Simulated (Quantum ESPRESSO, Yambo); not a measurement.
# A GW chain in Yambo: SnTe (Fm-3m), part 3 of 3

Wanted: ground state, empty states, screening and self-energy for SnTe (Fm-3m).

Quantum ESPRESSO 7.5 and Yambo 5.3.0; PBE and many-body steps on it, plane waves. Known limits of the many-body steps: not at the basis limit; model gap, bands may invert with spin-orbit coupling; no spin-orbit coupling; coarse k mesh.

So far. Step 3 (Bands along the symmetry lines): The gap is 0.093 eV, as in the run before at this level. Step 4 (Empty states on the mesh, 4×4×4 mesh, 115 bands): On this mesh the gap is 0.093 eV.

The database entry behind the starting cell differs from later determinations by our own check (about 0.3 % short), so it need not match the best structure at ambient conditions.

## Step 6: Screening and self-energy, 4×4×4 mesh, 115 bands, screening to 149.7 eV

G0W0 replaces the xc potential by the self-energy, built once from these orbitals. Only a window of levels is corrected, while the sums run over the empty bands that the input names.

This step: G0W0 on PBE, plane waves, norm-conserving pseudopotentials.

gw1.in

```
HF_and_locXC
gw0
dyson
ppa
em1d
rim_cut
RandQpts= 1000000
RandGvec= 1 RL
EXXRLvcs= 88 Ry
VXCRLvcs= 352 Ry
Chimod= "HARTREE"
% BndsRnXp
 1 | 115 |
%
NGsBlkXp= 11 Ry
% LongDrXp
 1 | 1 | 1 |
%
% GbndRnge
 1 | 115 |
%
DysSolver= "n"
ExtendOut
PPAPntXp= 27.21138 eV
% QPkrange
 3 | 3 | 22 | 25 |
 1 | 1 | 22 | 25 |
%
```

Command:

```bash
OMP_NUM_THREADS=1 mpirun -n 4 yambo -F gw1.in -J gw1 -C gw1 > gw1.log
```

The log of the run:

```text
 Yambo, version 5.3.0

 [02] CORE Variables Setup
 =========================

  [... cell, symmetries and grids as in the set-up ...]

  [02.05] Energies & Occupations
  ==============================

  [X] === General ===
  [X] Electronic Temperature                        :  0.000000  0.000000 [eV K]
  [X] Bosonic    Temperature                        :  0.000000  0.000000 [eV K]
  [X] Finite Temperature mode                       : no
  [X] El. density                                   :  0.73527E+24 [cm-3]
  [X] Fermi Level                                   :  11.48335 [eV]

  [X] === Gaps and Widths ===
  [X] Conduction Band Min                           :  0.093469 [eV]
  [X] Valence Band Max                              :  0.000000 [eV]
  [X] Filled Bands                                  :  23
  [X] Empty Bands                                   :   24  115
  [X] Direct Gap                                    :  0.093469 [eV]
  [X] Direct Gap localized at k                     :  3
  [X] Indirect Gap                                  :  0.093469 [eV]
  [X] Indirect Gap between kpts                     :  3  3
  [X] Last valence band width                       :  3.754438 [eV]
  [X] 1st conduction band width                     :  3.246796 [eV]

 [03] Transferred momenta grid and indexing
 ==========================================

 IBZ Q-points                                      :   8
 BZ  Q-points                                      :   64

 K/Q-points units:
 rlu = crystal or reduced units; cc = cartesian coordinates; iku = interal k-units

 Q [1]          [rlu]:  0.000000  0.000000  0.000000
 Q [2]          [rlu]:  0.78548E-18  0.78548E-18  0.25000
 Q [3]          [rlu]: -0.15710E-17 -0.15710E-17 -0.50000
 Q [4]          [rlu]: -0.24960E-17  0.25000      0.25000
 Q [5]          [rlu]:  0.73881E-16  0.25000      0.50000
 Q [6]          [rlu]: -0.15710E-17  0.25000     -0.25000
 Q [7]          [rlu]:  0.49919E-17 -0.50000     -0.50000
 Q [8]          [rlu]:  0.250000 -0.500000 -0.250000

 [04] Coloumb potential Random Integration (RIM)
 ===============================================

  [04.01] RIM initialization
  ==========================

  * Diagonal components only detected *

  8 x (sBL volume)        :  0.073441 [a.u.]
  sBZ random points       :  1000000
  Points outside the sBZ  :   7999624
  RL volume               :  0.587530 [a.u.]
  Integrated volume       :  0.587557 [a.u.]

  [04.02] RIM integrals
  =====================

  Gamma point sphere radius             :  0.075962 [a.u.]
  Points outside the sphere             :   799635
  [Int_sBZ(q=0) 1/q^2]*(Vol_sBZ)^(-1/3) =:  7.763403
                                 should be <:  7.795600

  Summary of Coulomb integrals for non-metallic bands |Q|[au] RIM/Bare

  Q [1] 0.100000E-4 0.995870 * Q [2] 0.228467 1.064105
  Q [4] 0.263811 1.062849 * Q [6] 0.373085 1.025499
  Q [5] 0.437481 1.018739 * Q [3] 0.456934 1.016476
  Q [7] 0.527622 1.013477 * Q [8] 0.589900 1.010478

 [05] Dipoles
 ============

  [05.01] Setup: observables and procedures
  =========================================

 [06] Dynamic Dielectric Matrix (PPA)
 ====================================

 [WR./gw1//ndb.pp]---------------------------------------------------------------
  Brillouin Zone Q/K grids (IBZ/BZ)                :    8   64    8   64
  RL vectors                                       :   7119 [WF]
  Coulomb cutoff potential                         : none
  Electronic Temperature                           :  0.000000 [K]
  Bosonic    Temperature                           :  0.000000 [K]
  PPA    diel. fun.  energies                      : Perdew, Burke & Ernzerhof(X)+Perdew, Burke & Ernzerhof(C)
  wavefunctions                                    : Perdew, Burke & Ernzerhof(X)+Perdew, Burke & Ernzerhof(C)
  Global Gauge                                     : length
  X matrix size                                    :  283
  X band range                                     :    1  115
  X e/h energy range                               : -1.000000 -1.000000 [eV]
  X Time ordering                                  : R
  X Hxc Kernel                                     : HARTREE
  X Drude frequency                                :  0.000000  0.000000
  X poles                                          :  100.0000 [o/o]
  RL vectors in the sum                            :   7119
  [r,Vnl] included                                 : yes
  Field direction                                  :  0.577350E-5  0.577350E-5  0.577350E-5
  BZ energy Double Grid                            : no
  BZ energy DbGd points                            : 0
  BZ Q point size factor                           : -1.000000
  X Optical Averaged directions                    : none

 [07] Local Exchange-Correlation + Non-Local Fock
 ================================================

 [VXC] Plane waves :   47183
 [EXS] Plane waves :   5985

 QP @ state[ 1 ] K range:  1  1
 QP @ state[ 1 ] b range:  22  25
 QP @ state[ 2 ] K range:  3  3
 QP @ state[ 2 ] b range:  22  25

 [xc] Functional : Perdew, Burke & Ernzerhof(X)+Perdew, Burke & Ernzerhof(C)
 [xc] LIBXC used to calculate xc functional
  PP Number of Atomic Species                      :  2
  NLCC RL compoments                               :   47183
  PP Number of Atomic Species                      :  2
  NLCC RL compoments                               :   47183

 [xc] E_xc :  -38.22812 [Ha]
      E_xc :  -76.45624 [Ry]

  Local XC kind (lXC) : Perdew, Burke & Ernzerhof(X)+Perdew, Burke & Ernzerhof(C)
  Non-Local XC kind (nlXC) : Hartree-Fock

  Corrections @ K [1] :  [eV]
 <22|nlXC|22> = -14.28394 -0.10358E-16 <22|lXC|22> = -12.44775  0.000000
 <23|nlXC|23> = -14.28384  0.51805E-17 <23|lXC|23> = -12.44776  0.37763E-15
 <24|nlXC|24> = -7.134390  0.14839E-17 <24|lXC|24> = -11.81317  0.000000
 <25|nlXC|25> = -7.134211  0.21447E-18 <25|lXC|25> = -11.81317  0.000000

  Corrections @ K [3] :  [eV]
 <22|nlXC|22> = -14.32089 -0.95075E-17 <22|lXC|22> = -12.65401  0.000000
 <23|nlXC|23> = -9.797146 -0.32823E-17 <23|lXC|23> = -10.69262  0.000000
 <24|nlXC|24> = -10.78871  0.11949E-16 <24|lXC|24> = -13.05654  0.000000
 <25|nlXC|25> = -7.839866  0.43831E-17 <25|lXC|25> = -10.89100  0.000000

 [08] Dyson equation: Newton solver
 ==================================

  [08.01] G0W0 (W PPA)
  ====================

  [  GW  ] Bands range     :    1  115
  [GW/PPA] G damping       :  0.100000 [eV]

  QP @ state[ 1 ] K range:  1  1
  QP @ state[ 1 ] b range:  22  25
  QP @ state[ 2 ] K range:  3  3
  QP @ state[ 2 ] b range:  22  25

   Sc/G bands                                       :    1  115
   Sc/G damping                                     :  0.100000 ev
   Sc bands terminator                              : no
   Sx RL components                                 :   5985

   QP @ state[ 1 ] K range                          :  1  1
   QP @ state[ 1 ] b range                          :  22  25
   QP @ state[ 2 ] K range                          :  3  3
   QP @ state[ 2 ] b range                          :  22  25
   GF energies kind                                 : Perdew, Burke & Ernzerhof(X)+Perdew, Burke & Ernzerhof(C)
   GF WF`s kind                                     : Perdew, Burke & Ernzerhof(X)+Perdew, Burke & Ernzerhof(C)
   Xs energies kind                                 : Perdew, Burke & Ernzerhof(X)+Perdew, Burke & Ernzerhof(C)
   Xs WF`s kind                                     : Perdew, Burke & Ernzerhof(X)+Perdew, Burke & Ernzerhof(C)

 [11] Game Over & Game summary
```

Numbers from this step:

* G0W0 gap on the points computed: 0.1997 eV
* starting gap on the mesh: 0.09347 eV
* k of the valence top: 0, 0, -0.5
* k of the conduction bottom: 0, 0, -0.5
* least direct G0W0 gap on the computed points: 0.1997 eV
* Z at the valence top: 0.7920
* Z at the conduction bottom: 0.7863

The gap on the mesh goes from 0.09 eV to 0.20 eV, a correction of +0.11 eV.

Limits: finite bands, cutoff and mesh; model gap, bands may invert with spin-orbit coupling; no spin-orbit coupling; coarse k mesh. v1 is the top filled band, c1 the lowest empty one. The levels before and after the correction (eV, zero at the valence-band top of each column):

|  | conduction bottom | valence top |
| --- | --- | --- |
| Kohn-Sham | 0.09 | 0.00 |
| G0W0 | 0.20 | 0.00 |

|  | level | energy (eV) |
| --- | --- | --- |
| Kohn-Sham | (0 0 -0.5) v2 | -1.821 |
| Kohn-Sham | (0 0 -0.5) v1 | 0.000 |
| Kohn-Sham | (0 0 -0.5) c1 | 0.093 |
| Kohn-Sham | (0 0 -0.5) c2 | 0.357 |
| G0W0 | (0 0 -0.5) v2 | -1.977 |
| G0W0 | (0 0 -0.5) v1 | 0.000 |
| G0W0 | (0 0 -0.5) c1 | 0.200 |
| G0W0 | (0 0 -0.5) c2 | 0.339 |

## Step 7: Where the time went

Times are wall times on the hardware named with each run, good to a factor of about two.

| step | time | memory (GiB) |
| --- | --- | --- |
| ground state | 17 s | 0.39 |
| bands along the symmetry lines | 10 s | 0.31 |
| empty states on the mesh | 14 s | 0.5 |

## Step 8: Summary of results

```yaml
pbe_gap: 0.09 eV, direct
g0w0_gap_on_the_mesh: 0.20 eV
gw_settings: 4×4×4 mesh, 115 bands, screening to 149.7 eV, Godby-Needs plasmon pole
known_limits: not at the basis limit; model gap, bands may invert with spin-orbit coupling; no spin-orbit coupling; coarse k mesh
```

In words: G0W0 moves the gap on the mesh from 0.09 eV to 0.20 eV (+0.11 eV), with Z of 0.79 and 0.79 at the edges. Only 2 of the mesh's irreducible points were corrected, so a valley elsewhere could overtake. The dearest step here is «screening and self-energy». Bands and cutoff are finite, so the gap is not at the basis limit. The miss can reach some tenths of an eV and take either sign; the mesh is an error of its own. In the G0W0 run levels were corrected at 2 k points alone, so a gap called «on the mesh» is the least over those, and an edge elsewhere would be missed. The 4×4×4 mesh is coarse for this cell, which bears on the long-range parts of exchange and screening. With atoms this heavy and so narrow a gap, spin-orbit coupling can invert the bands. These scalar-relativistic gaps are then model values, not to be set against experiment, and a spin-orbit change taken from DFT can't simply be added.

[Paths, hosts, dates, memory and timing lines, banners, echoed tables and standing remarks are left out of the program output.]

[Logs are printed without paths, hosts, clocks, repeated set-up lines and the standing remarks that a program may print on its own settings, such as how far it seeks lower states.]

[Runs of the session that timed out or met a known fault of the program may be left out.]

[Hosts, paths, dates, database ids (printed as entryN), source tags and the programs' standing remarks are cut or masked in the printed files.]
